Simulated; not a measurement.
## Te2Mo (model structure): second-harmonic generation and kin

Aim: the second-order susceptibility of Te2Mo (model structure), which has no centre of inversion. The structure is a model built here, which may or may not match a known phase.

Method: DFT, PBE, plane-wave PAW, default files, scalar-relativistic, independent-particle optical response without local fields.

Report form: the programs' logs are mostly left out.

## Step 1: The starting structure

The cell holds 3 atoms: 2 Te and 1 Mo. Cell: a = 3.502 Å, b = 3.502 Å, c = 30.855 Å, α = 90.0°, β = 90.0°, γ = 120.0°. All W replaced by Mo in a single layer of Te2W. Vacuum lies along c. The height across the vacuum is the one that the program set for its solve, not the one typed.

## Step 2: Relaxation

The structure was built or cut out here, so it is relaxed before any spectrum is computed.

This step: DFT, PBE, plane-wave PAW, default files, scalar-relativistic, relaxation.

input.yaml

```yaml
crystal:
  lattice:
    - [3.50206483, 0.0, 0.0]
    - [-1.75103241, 3.03287711, 0.0]
    - [0.0, 0.0, 19.58657358]
  atoms:
    - { symbol: Te, position: [0.0, 0.0, 0.59005189] }
    - { symbol: Te, position: [0.0, 0.0, 0.40994811] }
    - { symbol: Mo, position: [0.66666667, 0.33333333, 0.5] }
  periodic: [true, true, false]
kpoints:
  mp_grid: { grid: [9, 9, 1] }
scf:
  occupations: { method: fermi_dirac, width: 0.05 }
hamiltonian:
  xc: pbe
  pseudopotentials: { kind: paw }
output:
  forces: true
  stress: true
relax:
  f_tol: 0.02
  max_steps: 50
  cell: {}
```

Run with:

```console
dft run input.yaml --threads 4 --pin off --max-ram 8192MiB --backend cpu --events-out ev --progress --plain --runs-dir out
```

Elapsed: 12 s, on 4 threads of Intel Xeon Platinum 8375C at 2.90GHz (Ice Lake), shared host; peak memory 0.67 GiB; 39 s of CPU time.

With the open boundary the program solves in a cell lengthened to 30.9 Å along the normal; volumes below are of that cell.

Relaxation path:

```
step  energy less that of the first step (eV)  largest force component (eV/Å)  volume (Å³)
   1                                   0.0000                          0.9339       327.72
   2                                   0.1708                          1.5713       334.46
   3                                  -0.0712                          0.1706       338.80
   4                                  -0.0737                          0.0045       337.79
  5*                                  -0.0741                          0.0044       337.79
```

Relaxation steps marked * repeat the geometry before them on a plane-wave basis chosen anew for their cell, so energy and pressure can jump there. Relaxation step 2 was tried and not accepted.

Forces are held to the 12 operations that the run works with; a distortion that breaks them can't arise in this run.

```
cell as run  before  after  change
      a (Å)   3.502  3.555  +1.5 %
      b (Å)   3.502  3.555  +1.5 %
```

The atoms that moved most (Å, along periodic axes as changes of fractional coordinates times the final cell, across vacuum about the mean position):

```
atom     dx     dy      dz  length
 Te2  0.000  0.000  -0.044   0.044
 Te1  0.000  0.000   0.044   0.044
```

Final coordinates:

```xyz
3
Lattice="3.5555 0.0000 0.0000 -1.7777 3.0791 0.0000 0.0000 0.0000 30.8552" Properties=species:S:1:pos:R:3
Te    0.0000    0.0000   11.6007
Te    0.0000    0.0000    7.9858
Mo    1.7777    1.0264    9.7933
```

The relaxation ends with a largest force component of 0.0044 eV/Å.

## Step 3: Ground state and bands

First the ground state: is it a metal or has it a gap?

This step: DFT, PBE, plane-wave PAW, default files, scalar-relativistic, ground state.

input.yaml

```yaml
crystal:
  lattice:
    - [3.5554659682, -2.9e-09, 0.0]
    - [-1.7777329816, 3.0791238522, 0.0]
    - [0.0, 0.0, 18.61]
  atoms:
    - { symbol: Te, position: [0.0, 0.0, 0.5971223416] }
    - { symbol: Te, position: [0.0, 0.0, 0.4028776584] }
    - { symbol: Mo, position: [0.6666666667, 0.3333333333, 0.5] }
kpoints:
  mp_grid: { grid: [9, 9, 1] }
  band_path:
    path:
      - [0.0, 0.0, 0.0]
      - [0.5, 0.0, 0.0]
      - [0.33333333, 0.33333333, 0.0]
      - [0.0, 0.0, 0.0]
    npoints: 20
scf:
  occupations: { method: fermi_dirac, width: 0.05 }
  n_extra_bands: 7
hamiltonian:
  xc: pbe
  pseudopotentials: { kind: paw }
output:
  forces: true
  stress: true
  populations: true
  write_bands: true
  write_density: true
  write_potential: true
  elf: true
  volumetric_format: npy
```

Elapsed: 3.8 s, on 4 threads; peak memory 0.65 GiB.

Numbers from this step:

| Quantity | Value |
| --- | --- |
| free energy | -18916.7295 eV |
| Fermi energy | 1.992 eV |
| gap by band count | 1.076 eV |
| electrons | 46 |
| symmetry operations | 12 |
| gap on the path | 1.076 eV |
| least direct gap on the path | 1.076 eV |

There is a gap, 1.08 eV on the path.

## Step 4: Spectrum

The spectrum is a sum over vertical transitions between filled and empty bands at the fixed density, so many empty bands are needed.

This step: DFT, PBE, plane-wave PAW, default files, scalar-relativistic, independent-particle optical response without local fields.

input.yaml, the sections that differ from step 3:

```yaml
kpoints:
  mp_grid: { grid: [9, 9, 1] }
scf:
  occupations: { method: fixed }
output:
  optics:
    e_range: [0, 12]
    de: 0.05
    sigma: 0.1
    nscf_kmesh: { grid: [15, 15, 1] }
    bands: { spectra_wanted_up_to: 12 }
# crystal, hamiltonian: as in step 3
```

Wall time 18 s (4 threads); peak memory 1.2 GiB; 70 s of CPU time.

Numbers from this step:

| Item | Value |
| --- | --- |
| static polarisability along x | 10.97 Å |
| onset (0.5 % absorbance, or the direct gap if higher) | 1.077 eV |
| strongest absorbance peak | 4.893 eV |
| peak absorbance | 24.60 % |
| least direct gap on the mesh | 1.077 eV |
| bands summed | 58 |
| spectra valid up to | 16.55 eV |
| program's estimate of the k-sum error in Im epsilon | 0.12 % |
| electrons in the f-sum | 24.30 |

The absorbance of the free sheet, E ∥ x or y has structure finer than the step of the table below, so its rows give means over 0.25 eV, whole bins alone (the curve runs from 0 to 12 eV). Peaks (eV: height): 1.750: 18.8, 2.950: 22.4, 3.550: 22.6, 4.900: 24.6, 6.850: 8.29, 7.850: 14.8, 8.450: 21.6.

Absorbance of the free sheet, E ∥ x or y against photon energy; means over each step:

```
photon energy (eV)  absorbance of the free sheet, E ∥ x or y (%)
              0.75                                       0.00158
              1.00                                          1.04
              1.25                                          4.13
              1.50                                          6.17
              1.75                                          15.7
              2.00                                          9.74
              2.25                                          10.5
              2.50                                          11.8
              2.75                                          20.3
              3.00                                          21.5
              3.25                                          19.1
              3.50                                          20.6
              3.75                                          17.2
              4.00                                          15.5
              4.25                                          14.6
              4.50                                          18.8
              4.75                                          20.7
              5.00                                          20.4
              5.25                                          10.3
              5.50                                          6.92
              5.75                                          6.51
              6.00                                          6.74
              6.25                                          5.57
              6.50                                          6.32
              6.75                                          7.60
              7.00                                          5.77
              7.25                                          5.84
              7.50                                          8.75
              7.75                                          12.8
              8.00                                          12.6
              8.25                                          16.9
              8.50                                          20.5
              8.75                                          17.4
              9.00                                          15.5
              9.25                                          12.9
              9.50                                          12.7
              9.75                                          10.9
             10.00                                          9.97
             10.25                                          8.35
             10.50                                          8.29
             10.75                                          9.04
             11.00                                          8.95
             11.25                                          7.61
             11.50                                          6.34
             11.75                                          6.60
```

## Step 5: Second-order susceptibility

Perturbation theory gives the static χ(2) as a third derivative of the energy, with local fields and without empty bands; it vanishes with a centre of inversion.

This step: DFT, PBE, plane-wave PAW, default files, scalar-relativistic, static second-order response by perturbation theory.

input.yaml, the sections that differ from step 4:

```yaml
crystal:
  lattice:
    - [3.5554659682, -2.9e-09, 0.0]
    - [-1.7777329816, 3.0791238522, 0.0]
    - [0.0, 0.0, 18.61]
  atoms:
    - { symbol: Te, position: [0.0, 0.0, 0.5971223416] }
    - { symbol: Te, position: [0.0, 0.0, 0.4028776584] }
    - { symbol: Mo, position: [0.6666666667, 0.3333333333, 0.5] }
  periodic: [true, true, false]
dielectric:
  raman: true
# kpoints, scf, hamiltonian: as in step 4
# output: removed
```

Wall time 11 min (4 threads); peak memory 3.2 GiB; 35 min of CPU time.

Numbers from this step:

* largest chi(2) component at low energy: 55.61 nm pm/V

Static second-order susceptibility; symmetry ties some of these components together, cell value times cell height. Chi2, by row:

```
component  χ(2) (nm·pm/V)
      xxy          -55.61
      yyy           55.61
```

## Step 6: Outcome

```
gap on the path                                                      : 1.08 eV
least direct gap on the path                                         : 1.08 eV
static polarisability along x                                        : 11.0 Å
onset (0.5 % absorbance, or the direct gap if higher)                : 1.08 eV
strongest absorbance peak                                            : 4.89 eV
peak absorbance                                                      : 24.6 %
largest chi(2) component at low energy (second-order susceptibility) : 55.6 nm pm/V
```

What this shows: The largest component at low energy is 55.6 nm pm/V. In the base spectrum excitons and phonon-assisted transitions are missing, and so are local fields; PBE gaps are as a rule too small, which pulls the onset down and the polarisability up. In the base run ε includes the program's bounded estimate of what the bands above those summed add. Spin-orbit coupling is left out although heavy atoms are present. In the base run the cell is 18.6 Å high, and the in-plane polarisability is (ε − 1) times that height over 4π; a run in another cell uses its own height.

[Logs are printed without paths, hosts, clocks, repeated set-up lines and the standing remarks that a program may print on its own settings, such as how far it seeks lower states.]

[Hosts, paths, dates, database ids (printed as entryN), source tags and the programs' standing remarks are cut or masked in the printed files.]
